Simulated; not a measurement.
**G0W0 on several functionals: GeSe (Pnma)**

How much of the starting functional survives in the G0W0 gap of GeSe (Pnma)?

Method: G0W0 on several functionals, plane waves, PAW.

Most raw output is cut from this account.

The database entry behind the starting cell differs from later determinations by our own check (about 0.3 % short), so it need not match the best structure at ambient conditions.

In doubt: masses and optical values from hybrid runs of this build are listed as unsure (step 4), which bears on the screening that GW takes from such a start.

## Step 1: The structure

It takes space group Pnma (No. 62, orthorhombic). The conventional cell has a = 10.790 Å, b = 3.820 Å, c = 4.380 Å, α = 90.00°, β = 90.00°, γ = 90.00°. Nearest to Ge lie 3 Se at 2.54 to 2.58 Å. Nearest to Se lie 3 Ge at 2.54 to 2.58 Å. Farther neighbours and most contacts between anions are not listed.

The cell and positions come from the Crystallography Open Database and are kept as given unless a step says otherwise. The default PAW set here is soft_2. Its files were made with PBE.

## Step 2: G0W0 on PBEsol

Now the one-shot GW correction: screening in the RPA, then the self-energy of the levels asked for.

This step: G0W0 on PBEsol, plane waves, PAW.

Input file input.yaml:

```yaml
crystal:
  lattice:
    - [10.79, 0.0, 0.0]
    - [0.0, 3.82, 0.0]
    - [0.0, 0.0, 4.38]
  atoms:
    - { symbol: Ge, position: [0.121, 0.75, 0.894] }
    - { symbol: Ge, position: [0.621, 0.75, 0.606] }
    - { symbol: Ge, position: [0.379, 0.25, 0.394] }
    - { symbol: Ge, position: [0.879, 0.25, 0.106] }
    - { symbol: Se, position: [0.852, 0.75, 0.497] }
    - { symbol: Se, position: [0.352, 0.75, 0.003] }
    - { symbol: Se, position: [0.648, 0.25, 0.997] }
    - { symbol: Se, position: [0.148, 0.25, 0.503] }
kpoints:
  mp_grid: { grid: [2, 4, 4] }
hamiltonian:
  xc: pbesol
scf:
  occupations: { method: fixed }
gw:
  n_empty_bands: 1159
  ecut_chi: 200.0
  qp_bands: [v2, c2]
  qp_kpoints: band_edges
  screening: { model: contour_deformation }
```

Command:

```bash
dft run input.yaml --threads 3 --pin off --max-ram 64512MiB --backend cuda --events-out ev --progress --plain --runs-dir out --devices 1 --max-vram 24GiB  # rebuilt from the run's record
```

Elapsed: 1.8 min, on 1 × NVIDIA H100 80GB HBM3 (shared by 3 runs) with 3 threads of AMD EPYC 7R13 (Zen 3), shared host; peak memory 6.5 GiB.

Numbers from this step:

```
bands summed                                 : 1219
RPA ε∞ on this mesh (eigenvalues)            : 13.57, 14.55, 23.25
plane waves in the screening matrix          : 1167
q-points in the mesh                         : 32
G0W0 gap on the mesh                         : 1.160 eV
k of the valence top                         : 0, 0, 0
k of the conduction bottom                   : 0, 0, 0
starting gap on the mesh                     : 0.6815 eV
Z at the valence top                         : 0.7533
Z at the conduction bottom                   : 0.7714
least direct G0W0 gap on the computed points : 1.160 eV
```

The gap on the mesh goes from 0.68 eV to 1.16 eV, a correction of +0.48 eV. Between the two edge states, bare exchange in place of the xc potential would open the gap by 4.86 eV, and correlation takes back 4.38 eV.

## Step 3: G0W0 on PBE

The same correction from a different start measures what one shot leaves open.

This step: G0W0 on PBE, plane waves, PAW.

Changes to input.yaml since step 2:

```diff
@@ -17,3 +17,3 @@
 hamiltonian:
-  xc: pbesol
+  xc: pbe
 scf:
```

Elapsed: 63 s, on 1 × NVIDIA H100 80GB HBM3 (shared by 3 runs) with 3 threads; peak memory 6.5 GiB.

Numbers from this step:

```yaml
bands_summed: 1219
rpa_eps_infinity_on_this_mesh_eigenvalues: 13.16, 14.09, 21.59
plane_waves_in_the_screening_matrix: 1167
q_points_in_the_mesh: 32
g0w0_gap_on_the_mesh: 1.172 eV
k_of_the_valence_top: 0, 0, 0
k_of_the_conduction_bottom: 0, 0, 0
starting_gap_on_the_mesh: 0.7349 eV
z_at_the_valence_top: 0.7540
z_at_the_conduction_bottom: 0.7722
least_direct_g0w0_gap_on_the_computed_points: 1.172 eV
```

Against the run with 2×4×4 mesh, 1159 empty bands, screening to 200 eV on PBEsol, the gap moves by +0.012 eV, while the start moved by +0.05 eV.

## Step 4: G0W0 on HSE06

This step: G0W0 on HSE06, plane waves, PAW.

Changes to input.yaml since step 3:

```diff
@@ -17,3 +17,3 @@
 hamiltonian:
-  xc: pbe
+  xc: hse06
 scf:
```

Elapsed: 5.3 min, on 1 × NVIDIA H100 80GB HBM3 (shared by 3 runs) with 3 threads; peak memory 6.6 GiB.

This step gave:

```yaml
bands_summed: 1219
rpa_eps_infinity_on_this_mesh_eigenvalues: 10.47, 11.06, 14.14
plane_waves_in_the_screening_matrix: 1167
g0w0_gap_on_the_mesh: 1.373 eV
k_of_the_valence_top: 0, 0, 0
k_of_the_conduction_bottom: 0, 0, 0
starting_gap_on_the_mesh: 1.244 eV
least_direct_g0w0_gap_on_the_computed_points: 1.373 eV
```

Against the run with 2×4×4 mesh, 1159 empty bands, screening to 200 eV on PBE, the gap moves by +0.20 eV, while the start moved by +0.51 eV.

## Step 5: The starts together

All on the 2×4×4 mesh with 1159 empty bands and screening to 200 eV. Times are wall times on 1 × NVIDIA H100 80GB HBM3 (shared by 3 runs) with 3 threads of AMD EPYC 7R13 (Zen 3), shared host, good to a factor of about two.

| start | starting gap (eV) | shift (eV) | G0W0 gap (eV) | RPA ε∞ (harmonic mean) | Z (valence, conduction) | time |
| --- | --- | --- | --- | --- | --- | --- |
| PBEsol | 0.68 | +0.48 | 1.16 | 16.18 | 0.75, 0.77 | 1.8 min |
| PBE | 0.73 | +0.44 | 1.17 | 15.52 | 0.75, 0.77 | 63 s |
| HSE06 | 1.24 | +0.13 | 1.37 | 11.69 | 0.78, 0.80 | 5.3 min |

The parts of the quasiparticle energy at the two band edges (eV; QP = start + Σx + Σc − Vxc):

| run | edge | start | Σx | Σc | Vxc | Z | QP |
| --- | --- | --- | --- | --- | --- | --- | --- |
| PBEsol | valence top | 8.66 | -16.42 | 0.78 | -15.15 | 0.75 | 8.17 |
| PBEsol | conduction bottom | 9.34 | -8.68 | -3.60 | -12.26 | 0.77 | 9.33 |
| PBE | valence top | 8.79 | -16.49 | 0.83 | -15.09 | 0.75 | 8.22 |
| PBE | conduction bottom | 9.53 | -8.66 | -3.58 | -12.10 | 0.77 | 9.39 |
| HSE06 | valence top | 8.46 | -16.52 | 0.80 | -15.40 | 0.78 | 8.13 |
| HSE06 | conduction bottom | 9.70 | -8.38 | -3.56 | -11.75 | 0.80 | 9.51 |

For a hybrid start, Vxc holds its share of exact exchange.

## Step 6: What came out

| Quantity | Value |
| --- | --- |
| G0W0@PBEsol | 1.16 eV (start 0.68 eV) |
| G0W0@PBE | 1.17 eV (start 0.73 eV) |
| G0W0@HSE06 | 1.37 eV (start 1.24 eV) |
| known limits | not at the basis limit; no spin-orbit coupling; coarse k mesh |

The starting gaps span 0.56 eV and the G0W0 gaps 0.21 eV. Between PBEsol and HSE06, 0.21 eV of the 0.56 eV survives, 38 %. HSE06 screens less than PBEsol (ε∞ 11.69 against 16.18). Of the 0.21 eV by which its G0W0 gap is higher, the correlation part gives +0.02 eV, and exchange with the one-particle terms, which follow the orbitals, +0.20 eV. The smallest correction, +0.13 eV, is on HSE06, the start nearest to reproducing itself. Bands and cutoff are finite, so the gap is not at the basis limit. The miss can reach some tenths of an eV and take either sign; the mesh is an error of its own. The 2×4×4 mesh is coarse for this cell (its supercell is 15 Å along the shortest edge). The RPA ε∞ on it, from the PBEsol start, is 13.57, 14.55 and 23.25; such meshes misread the long-range screening, most where the gap is narrow. The many-body steps are scalar-relativistic: spin-orbit coupling is not in them.

[Paths, hosts, dates, memory and timing lines, banners, echoed tables and standing remarks are left out of the program output.]

[Logs are printed without paths, hosts, clocks, repeated set-up lines and the standing remarks that a program may print on its own settings, such as how far it seeks lower states.]

[Runs of the session that timed out or met a known fault of the program may be left out.]

[Cells called generated may have been cut or substituted from an entry of the Crystallography Open Database or the Materials Project.]

[Hosts, paths, dates, database ids (printed as entryN), source tags and the programs' standing remarks are cut or masked in the printed files.]
